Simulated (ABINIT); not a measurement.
Two runs on SiC (Moissanite).

```xyz
12
Lattice="3.0810 0.0000 0.0000 -1.5405 2.6682 0.0000 0.0000 0.0000 15.1248" Properties=species:S:1:pos:R:3 pbc="T T T"
Si    0.0000    0.0000    0.0000
Si    0.0000    0.0000    7.5624
Si    0.0000    1.7788    2.5168
Si    1.5405    0.8894   10.0792
Si    1.5405    0.8894    5.0350
Si    0.0000    1.7788   12.5974
C     0.0000    1.7788    0.6231
C     1.5405    0.8894    8.1855
C     1.5405    0.8894    3.1460
C     0.0000    1.7788   10.7084
C     0.0000    0.0000    5.6658
C     0.0000    0.0000   13.2282
```

The cell and positions come from the Crystallography Open Database and are kept as given unless a step says otherwise.

The first (ABINIT, G0W0 on PBE, norm-conserving files, 3×3×1 mesh, 235 bands, screening to 155.1 eV, Godby-Needs plasmon pole) moved the gap on the mesh from 2.81 eV to 3.47 eV.

Question: What gap does the second give (ABINIT, evGW on PBE, norm-conserving files, 3×3×1 mesh, 235 bands, screening to 155.1 eV, Godby-Needs plasmon pole, carried to self-consistency)?

3.71 eV, that is +0.24 eV from the first. Updating W too weakens the screening and widens the gap further.

A denser mesh or path gives a starting gap of 2.01 eV: the GW mesh misses a band edge, so its gaps are not the fundamental one.

The 3×3×1 mesh is coarse for this cell, which bears on the long-range parts of exchange and screening.

Wall times in the study that this comes from, which may hold more runs than are used here (ABINIT, PBE, SiC, 12 atoms, cutoff 37 Ha), on shared hosts:

| run | k-mesh | bands | screening cutoff | frequencies | hardware | runs | wall time |
| --- | --- | --- | --- | --- | --- | --- | --- |
| SCF | 6×6×2 | – | – | – | 8 MPI ranks of Arm Neoverse V1 | 1 | 31 s |
| states at fixed density | 3×3×1 | 257 | – | – | 3 MPI ranks × 2 threads of Arm Neoverse V1 | 1 | 82 s |
| screening | 3×3×1 | 235 | 5.7 Ha | plasmon pole | 8 MPI ranks of Arm Neoverse V1 | 1 | 40 s |
| G0W0 self-energy | 3×3×1 | 235 | 5.7 Ha | plasmon pole | 8 MPI ranks of Arm Neoverse V1 | 1 | 21 s |
| screening, one cycle | 3×3×1 | 235 | 5.7 Ha | plasmon pole | 8 MPI ranks of Arm Neoverse V1 | 6 | 16 to 30 s each |
| evGW self-energy, one cycle | 3×3×1 | 235 | 5.7 Ha | plasmon pole | 8 MPI ranks of Arm Neoverse V1 | 3 | 3.5 to 3.6 min each |

Each time is that of one step. Some steps read the files of earlier runs, which need not all be listed here.

[Paths, hosts, dates, memory and timing lines, banners, echoed tables and standing remarks are left out of the program output.]

[Logs are printed without paths, hosts, clocks, repeated set-up lines and the standing remarks that a program may print on its own settings, such as how far it seeks lower states.]

[Runs of the session that timed out or met a known fault of the program may be left out.]

[Hosts, paths, dates, database ids (printed as entryN), source tags and the programs' standing remarks are cut or masked in the printed files.]

[G0W0 gaps are taken among the corrected bands and points alone; a level outside them can change the order at an edge.]

[Where the unnamed code stands beside ABINIT at settings called matched, ABINIT's density can come from a denser mesh and the files from another edition; pairs whose starting gaps differed by over 0.03 eV were left out, so agreement reads better than it is.]
